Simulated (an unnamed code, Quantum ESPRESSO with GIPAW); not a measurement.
# 43Ca and 19F NMR of CaZnF4, calculated

Wanted: NMR shieldings and quadrupolar couplings for each site of CaZnF4.

Main program and level: Quantum ESPRESSO with GIPAW 8.0dev (patched build); DFT, PBEsol, plane-wave PAW (pslibrary 1.0.0 recipes), scalar-relativistic, GIPAW; a patched development version of the program.

## (1) Set-up

It takes space group I4_1/a (No. 88, tetragonal). The conventional cell has a = 5.323 Å, b = 5.323 Å, c = 11.012 Å, α = 90.00°, β = 90.00°, γ = 90.00°. Zn has 4 F at 1.93 Å nearest. Nearest to Ca lie 8 F at 2.35 to 2.38 Å. F has 1 Zn at 1.93 Å and 2 Ca at 2.35 to 2.38 Å nearest. Farther neighbours and most contacts between anions are not listed.

The cell is an entry of the Crystallography Open Database; it need not be the form that is stable at ambient conditions.

This structure had its atoms relaxed beforehand (DFT, PBEsol, plane-wave PAW, default files (PAW set soft_2), scalar-relativistic, the unnamed code), starting from the database entry, since shieldings follow bond lengths closely.

## (2) Ground state

First the ground state. The response equations take the occupied wavefunctions as exact, so conv_thr is set much tighter than for an energy. No empty states are asked for: the response is solved without them. The mesh has a spacing of 0.42 Å⁻¹ at most. The PAW files were made with ld1.x from the pslibrary 1.0.0 recipes, with GIPAW reconstruction switched on (the recipe of F slightly mended, as the packaged one fails to give a sound file).

Contents of scf.in:

```
&control
  calculation = 'scf'
  prefix = 'x'
  outdir = './tmp/'
  pseudo_dir = './'
/
&system
  ibrav = 0
  nat = 12
  ntyp = 3
  ecutwfc = 55
  ecutrho = 330
  nbnd = 50
/
&electrons
  conv_thr = 1.0d-10
  mixing_beta = 0.7
  electron_maxstep = 100
/
ATOMIC_SPECIES
  Zn 65.380 Zn.pbesol-dn-kjpaw_psl.1.0.0-gipaw.UPF
  Ca 40.078 Ca.pbesol-spn-kjpaw_psl.1.0.0-gipaw.UPF
  F 18.998 F.pbesol-n-kjpaw_psl.1.0.0-gipaw.UPF
CELL_PARAMETERS angstrom
  -2.66150000 2.66150000 5.50600000
  2.66150000 -2.66150000 5.50600000
  2.66150000 2.66150000 -5.50600000
ATOMIC_POSITIONS crystal
  Zn 0.75000000 0.25000000 0.50000000
  Zn -0.00000000 -0.00000000 -0.00000000
  Ca 0.25000000 0.75000000 0.50000000
  Ca 0.50000000 0.50000000 -0.00000000
  F 0.17793772 0.74026680 0.09153808
  F 0.83639964 0.42793772 0.93767092
  F 0.64872872 0.08639964 0.90846192
  F 0.49026680 0.89872872 0.06232908
  F 0.57206228 0.50973320 0.40846192
  F 0.91360036 0.82206228 0.56232908
  F 0.10127128 0.16360036 0.59153808
  F 0.25973320 0.35127128 0.43767092
K_POINTS automatic
  4 4 4 0 0 0
```

Started as:

```
mpirun -np 4 pw.x -nk 4 -in scf.in > scf.out
```

What it wrote:

```text
using ibrav=0 with symmetry is DISCOURAGED, use correct ibrav instead

     bravais-lattice index     =            0
     lattice parameter (alat)  =      12.6037  a.u.
     unit-cell volume          =    1052.7997 (a.u.)^3
     number of atoms/cell      =           12
     number of atomic types    =            3
     number of electrons       =       100.00
     number of Kohn-Sham states=           50
     kinetic-energy cutoff     =      55.0000  Ry
     charge density cutoff     =     330.0000  Ry
     scf convergence threshold =      1.0E-10
     mixing beta               =       0.7000
     number of iterations used =            8  plain     mixing
     Exchange-correlation= SLA-PW-PSX-PSC
                           (   1   4  10   8   0   0   0)
[...]
Zn               12.00    65.38000     Zn( 1.00)
     Ca               10.00    40.07800     Ca( 1.00)
     F                 7.00    18.99800     F ( 1.00)

      8 Sym. Ops., with inversion, found ( 4 have fractional translation)
[...]
number of k points=    14
[...]
Dense  grid:   106453 G-vectors     FFT dimensions: (  80,  80,  80)

     Smooth grid:    58077 G-vectors     FFT dimensions: (  60,  60,  60)

     Check: negative core charge=   -0.000003

     Initial potential from superposition of free atoms

     starting charge      99.9838, renormalised to     100.0000
     Starting wfcs are   66 randomized atomic wfcs

     Self-consistent Calculation

     iteration #  1     ecut=    55.00 Ry     beta= 0.70
     Davidson diagonalization with overlap
     ethr =  1.00E-02,  avg # of iterations =  2.0

     total energy              =   -1216.25779266 Ry
     estimated scf accuracy    <       1.34111931 Ry

     iteration #  2     ecut=    55.00 Ry     beta= 0.70
     Davidson diagonalization with overlap
     ethr =  1.34E-03,  avg # of iterations =  4.2

     total energy              =   -1216.79839335 Ry
     estimated scf accuracy    <       1.19338232 Ry

     iteration #  3     ecut=    55.00 Ry     beta= 0.70
     Davidson diagonalization with overlap
     ethr =  1.19E-03,  avg # of iterations =  2.0

     total energy              =   -1216.98659966 Ry
     estimated scf accuracy    <       0.03235611 Ry

[...]
total energy              =   -1217.03632389 Ry
[...]
iteration # 14     ecut=    55.00 Ry     beta= 0.70
     Davidson diagonalization with overlap
     ethr =  1.18E-12,  avg # of iterations =  6.2

     total energy              =   -1217.03632389 Ry
     estimated scf accuracy    <          1.5E-10 Ry

     iteration # 15     ecut=    55.00 Ry     beta= 0.70
     Davidson diagonalization with overlap
     ethr =  1.49E-13,  avg # of iterations =  4.1

     End of self-consistent calculation
     [one-electron energies left out]

!    total energy              =   -1217.03632389 Ry
     total all-electron energy =    -11491.853445 Ry
     estimated scf accuracy    <          2.5E-12 Ry

     The total energy is the sum of the following terms:
     one-electron contribution =    -372.22808991 Ry
     hartree contribution      =     262.82710931 Ry
     xc contribution           =    -193.44314739 Ry
     ewald contribution        =    -525.59535568 Ry
     one-center paw contrib.   =    -388.59684022 Ry

     convergence has been achieved in  15 iterations
[...]
JOB DONE.
```

It took 91 s on 4 MPI ranks of Arm Neoverse V2, shared host; peak memory 0.99 GiB.

It converged in 15 cycles to an estimated accuracy of 2e-12 Ry, on 14 irreducible k-points.

## (3) GIPAW: job nmr

The job finds the current that a weak uniform field induces (applied as a long wave, q_gipaw) and the field that this current makes at each nucleus. On atoms with p or d valence electrons much of the paramagnetic part arises close to the nucleus, where the PAW partial waves rebuild the true states. pawproj makes the reconstruction use the PAW data sets' own projectors.

Contents of nmr.in:

```
&inputgipaw
  job = 'nmr'
  prefix = 'x'
  tmp_dir = './tmp/'
  restart_mode = 'from_scratch'
  verbosity = 'low'
  q_gipaw = 0.01
  spline_ps = .true.
  conv_threshold = 1.0d-14
  use_nmr_macroscopic_shape = .false.
  pawproj(1) = .true.
  pawproj(2) = .true.
  pawproj(3) = .true.
/
```

Started as:

```
mpirun -np 4 gipaw.x -in nmr.in > nmr.out
```

What it wrote:

```text
[banner, memory and clock lines left out]
[a note of our patched build left out]

     Parallelizing q-star over 1 images

     IMPORTANT: XC functional enforced from input :
     Exchange-correlation= PBESOL
                           (   1   4  10   8   0   0   0)
     Any further DFT definition will be discarded
     Please, verify this is what you really want

     Check: negative core charge=   -0.000003
[...]
projs nearly linearly dependent: l=0  n1,n2= 1, 2  s=  0.99168239
[...]
alpha_pv=     72.2763 eV

     spline_ps is .false., expect some extrapolation errors

     q-space interpolation up to    66.00 Rydberg

     GIPAW job: nmr
     NMR macroscopic correction: no
[...]
Computing the magnetic susceptibility     isolve=0    ethr=  0.1000E-13
     Starting from scratch
     k-point #    1 of    14      pool #  1    cpu time:       1.5
[...]
End of magnetic susceptibility calculation

     f-sum rule (1st term):
           -77.6907          0.0000         -0.0000
            -0.0000        -77.6907         -0.0000
            -0.0000         -0.0000        -77.6456

     f-sum rule (2nd term):
            -3.5116         -0.0000          0.0000
             0.0000         -3.5116          0.0000
             0.0000          0.0000         -3.5567

     f-sum rule (should be   -81.1838):
           -81.2023         -0.0000         -0.0000
             0.0000        -81.2023         -0.0000
            -0.0000         -0.0000        -81.2022

[... susceptibilities left out ...]
     Contributions to the NMR chemical shifts: -------------------------------

     Macroscopic shape contribution in ppm:                    0.00
             0.0000          0.0000          0.0000
             0.0000          0.0000          0.0000
             0.0000          0.0000          0.0000

     Core contribution in ppm:

     Atom  1  Zn  pos: (  0.000000  0.399051  0.412770)  core sigma:        2274.59
     Atom  2  Zn  pos: (  0.000000  0.000000  0.000000)  core sigma:        2274.59
     Atom  3  Ca  pos: (  0.399051  0.000000  0.412770)  core sigma:        1264.01
     Atom  4  Ca  pos: (  0.000000  0.000000  0.825540)  core sigma:        1264.01
     Atom  5  F   pos: (  0.260926 -0.187870  0.682446)  core sigma:         305.83
     Atom  6  F   pos: (  0.211181  0.537176  0.269676)  core sigma:         305.83
     Atom  7  F   pos: (  0.138125  0.586921 -0.143094)  core sigma:         305.83
     Atom  8  F   pos: (  0.187870 -0.138125  1.095216)  core sigma:         305.83
     Atom  9  F   pos: (  0.138125  0.187870  0.555864)  core sigma:         305.83
     Atom 10  F   pos: (  0.187870  0.260926  0.968634)  core sigma:         305.83
     Atom 11  F   pos: (  0.260926  0.211181 -0.269676)  core sigma:         305.83
     Atom 12  F   pos: (  0.211181  0.138125  0.143094)  core sigma:         305.83

     Bare contribution in ppm:

     Atom  1  Zn  pos: (  0.000000  0.399051  0.412770)  bare sigma:          39.03
[...]
Atom  2  Zn  pos: (  0.000000  0.000000  0.000000)  bare sigma:          39.03
[...]
Atom  3  Ca  pos: (  0.399051  0.000000  0.412770)  bare sigma:         107.33
[...]
Atom  4  Ca  pos: (  0.000000  0.000000  0.825540)  bare sigma:         107.33
[...]
Atom  5  F   pos: (  0.260926 -0.187870  0.682446)  bare sigma:          87.17
[...]
Atom  6  F   pos: (  0.211181  0.537176  0.269676)  bare sigma:          87.17
[...]
Atom  7  F   pos: (  0.138125  0.586921 -0.143094)  bare sigma:          87.17
[...]
Atom  8  F   pos: (  0.187870 -0.138125  1.095216)  bare sigma:          87.17
[...]
Atom  9  F   pos: (  0.138125  0.187870  0.555864)  bare sigma:          87.17
[...]
Atom 10  F   pos: (  0.187870  0.260926  0.968634)  bare sigma:          87.17
[...]
Atom 11  F   pos: (  0.260926  0.211181 -0.269676)  bare sigma:          87.17
[...]
Atom 12  F   pos: (  0.211181  0.138125  0.143094)  bare sigma:          87.17
[...]
Diamagnetic contribution in ppm:

     Atom  1  Zn  pos: (  0.000000  0.399051  0.412770)  dia sigma:         215.46
[...]
Atom  2  Zn  pos: (  0.000000  0.000000  0.000000)  dia sigma:         215.46
[...]
Atom  3  Ca  pos: (  0.399051  0.000000  0.412770)  dia sigma:          -3.48
[...]
Atom  4  Ca  pos: (  0.000000  0.000000  0.825540)  dia sigma:          -3.48
[...]
Atom  5  F   pos: (  0.260926 -0.187870  0.682446)  dia sigma:          43.06
[...]
Atom  6  F   pos: (  0.211181  0.537176  0.269676)  dia sigma:          43.06
[...]
Atom  7  F   pos: (  0.138125  0.586921 -0.143094)  dia sigma:          43.06
[...]
Atom  8  F   pos: (  0.187870 -0.138125  1.095216)  dia sigma:          43.06
[...]
Atom  9  F   pos: (  0.138125  0.187870  0.555864)  dia sigma:          43.06
[...]
Atom 11  F   pos: (  0.260926  0.211181 -0.269676)  dia sigma:          43.06
[...]
Atom 12  F   pos: (  0.211181  0.138125  0.143094)  dia sigma:          43.06
[...]
Paramagnetic contribution in ppm:

     Atom  1  Zn  pos: (  0.000000  0.399051  0.412770)  para sigma:         956.45
[...]
Atom  2  Zn  pos: (  0.000000  0.000000  0.000000)  para sigma:         956.45
[...]
Atom  3  Ca  pos: (  0.399051  0.000000  0.412770)  para sigma:        -495.71
[...]
Atom  4  Ca  pos: (  0.000000  0.000000  0.825540)  para sigma:        -495.71
[...]
Atom  5  F   pos: (  0.260926 -0.187870  0.682446)  para sigma:         170.79
[...]
Atom  6  F   pos: (  0.211181  0.537176  0.269676)  para sigma:         170.79
[...]
Atom  7  F   pos: (  0.138125  0.586921 -0.143094)  para sigma:         170.79
[...]
Atom  8  F   pos: (  0.187870 -0.138125  1.095216)  para sigma:         170.79
[...]
Atom  9  F   pos: (  0.138125  0.187870  0.555864)  para sigma:         170.79
[...]
Atom 10  F   pos: (  0.187870  0.260926  0.968634)  para sigma:         170.79
[...]
Atom 11  F   pos: (  0.260926  0.211181 -0.269676)  para sigma:         170.79
[...]
Atom 12  F   pos: (  0.211181  0.138125  0.143094)  para sigma:         170.79
[...]
Paramagnetic US occ-occ contribution in ppm:

     Atom  1  Zn  pos: (  0.000000  0.399051  0.412770)  para_oo sigma:          -8.16
[...]
Atom  2  Zn  pos: (  0.000000  0.000000  0.000000)  para_oo sigma:          -8.16
[...]
Atom  3  Ca  pos: (  0.399051  0.000000  0.412770)  para_oo sigma:          -3.03
[...]
Atom  4  Ca  pos: (  0.000000  0.000000  0.825540)  para_oo sigma:          -3.03
[...]
Atom  5  F   pos: (  0.260926 -0.187870  0.682446)  para_oo sigma:          -0.67
[...]
Atom  6  F   pos: (  0.211181  0.537176  0.269676)  para_oo sigma:          -0.67
[...]
Atom  7  F   pos: (  0.138125  0.586921 -0.143094)  para_oo sigma:          -0.67
[...]
Atom  8  F   pos: (  0.187870 -0.138125  1.095216)  para_oo sigma:          -0.67
[...]
Atom  9  F   pos: (  0.138125  0.187870  0.555864)  para_oo sigma:          -0.67
[...]
Atom 10  F   pos: (  0.187870  0.260926  0.968634)  para_oo sigma:          -0.67
[...]
Atom 11  F   pos: (  0.260926  0.211181 -0.269676)  para_oo sigma:          -0.67
[...]
Atom 12  F   pos: (  0.211181  0.138125  0.143094)  para_oo sigma:          -0.67
[...]
Paramagnetic US L_R Q_R contribution in ppm:

     Atom  1  Zn  pos: (  0.000000  0.399051  0.412770)  para_lq sigma:       -1733.21
[...]
Atom  2  Zn  pos: (  0.000000  0.000000  0.000000)  para_lq sigma:       -1733.21
[...]
Atom  3  Ca  pos: (  0.399051  0.000000  0.412770)  para_lq sigma:         264.16
[...]
Atom  4  Ca  pos: (  0.000000  0.000000  0.825540)  para_lq sigma:         264.16
[...]
Atom  5  F   pos: (  0.260926 -0.187870  0.682446)  para_lq sigma:        -321.56
[...]
Atom  6  F   pos: (  0.211181  0.537176  0.269676)  para_lq sigma:        -321.56
[...]
Atom  7  F   pos: (  0.138125  0.586921 -0.143094)  para_lq sigma:        -321.56
[...]
Atom  8  F   pos: (  0.187870 -0.138125  1.095216)  para_lq sigma:        -321.56
[...]
Atom  9  F   pos: (  0.138125  0.187870  0.555864)  para_lq sigma:        -321.56
[...]
Atom 10  F   pos: (  0.187870  0.260926  0.968634)  para_lq sigma:        -321.56
[...]
Atom 11  F   pos: (  0.260926  0.211181 -0.269676)  para_lq sigma:        -321.56
[...]
Atom 12  F   pos: (  0.211181  0.138125  0.143094)  para_lq sigma:        -321.56
[...]
Total NMR chemical shifts in ppm: ---------------------------------------
     (adopting the Simpson convention for anisotropy and asymmetry)-----------

     Atom  1  Zn  pos: (  0.000000  0.399051  0.412770)  Total sigma:        1744.16
          1770.3939         -1.5616          0.0000
             1.5616       1770.3939          0.0000
            -0.0000         -0.0000       1691.6911

     Zn      1    anisotropy:    -78.70    eta:    0.0000
[...]
Atom  2  Zn  pos: (  0.000000  0.000000  0.000000)  Total sigma:        1744.16
[... its tensor is left out ...]
     Atom  3  Ca  pos: (  0.399051  0.000000  0.412770)  Total sigma:        1133.28
          1132.5472          0.6100          0.0000
            -0.6100       1132.5472          0.0000
             0.0000          0.0000       1134.7413

     Ca      3    anisotropy:      2.19    eta:    0.0000
[...]
Atom  4  Ca  pos: (  0.000000  0.000000  0.825540)  Total sigma:        1133.28
[... its tensor is left out ...]
     Atom  5  F   pos: (  0.260926 -0.187870  0.682446)  Total sigma:         284.60
           292.8891         -5.7971        -22.4716
            -4.8314        279.2377         -5.7310
           -27.7305         -1.3371        281.6857

     F       5    anisotropy:     42.77    eta:    0.7487
[...]
Atom  6  F   pos: (  0.211181  0.537176  0.269676)  Total sigma:         284.60
[... its tensor is left out ...]
     Atom  7  F   pos: (  0.138125  0.586921 -0.143094)  Total sigma:         284.60
[... its tensor is left out ...]
     Atom  8  F   pos: (  0.187870 -0.138125  1.095216)  Total sigma:         284.60
[... its tensor is left out ...]
     Atom  9  F   pos: (  0.138125  0.187870  0.555864)  Total sigma:         284.60
[... its tensor is left out ...]
     Atom 10  F   pos: (  0.187870  0.260926  0.968634)  Total sigma:         284.60
[... its tensor is left out ...]
     Atom 11  F   pos: (  0.260926  0.211181 -0.269676)  Total sigma:         284.60
[... its tensor is left out ...]
     Atom 12  F   pos: (  0.211181  0.138125  0.143094)  Total sigma:         284.60
[... its tensor is left out ...]
```

Wall time 25 min (4 MPI ranks); peak memory 0.79 GiB.

The f-sum rule is met to 0.018 of 81.2 (0.02 %). Converged shieldings require that this miss be small, but a small miss does not prove them.

From the symmetric part of each tensor, with principal values σ11 ≤ σ22 ≤ σ33: σ_iso is their mean, the span is σ33 − σ11 and the skew 3(σ_iso − σ22)/span. (gipaw.x prints an anisotropy in another convention.)

```tsv
site	atom no.	atoms in cell	σ_iso (ppm)	span (ppm)	skew
Zn	1	2	1744	79	-1.00
Ca	3	2	1133	2	1.00
F	5	8	284.6	53.4	0.20
```

The macroscopic shape term is switched off. For a spherical sample the valence susceptibility of this run would add about 8 ppm to every site, a rough estimate, since the susceptibility converges slowly and lacks part of the PAW terms. Differences within the crystal don't depend on it, but shieldings of different compounds can't be compared to better than a few ppm without it.

An axis of order three or more runs through Zn and Ca, so two principal values coincide and the skew is ±1. In this run the largest span is that of Zn (site symmetry -4), with principal values 1692, 1770 and 1770 ppm.

[end of part 1 of 2]

[Banner, clock, file and message-heading lines were taken out of the pw.x and gipaw.x logs.]

[Logs are printed without paths, hosts, clocks, repeated set-up lines and the standing remarks that a program may print on its own settings, such as how far it seeks lower states.]

[Hosts, paths, dates, database ids (printed as entryN), source tags and the programs' standing remarks are cut or masked in the printed files.]

[Where no reference line passes its bar on scatter, no shift is given, so a measured shift of this compound may stand uncompared.]
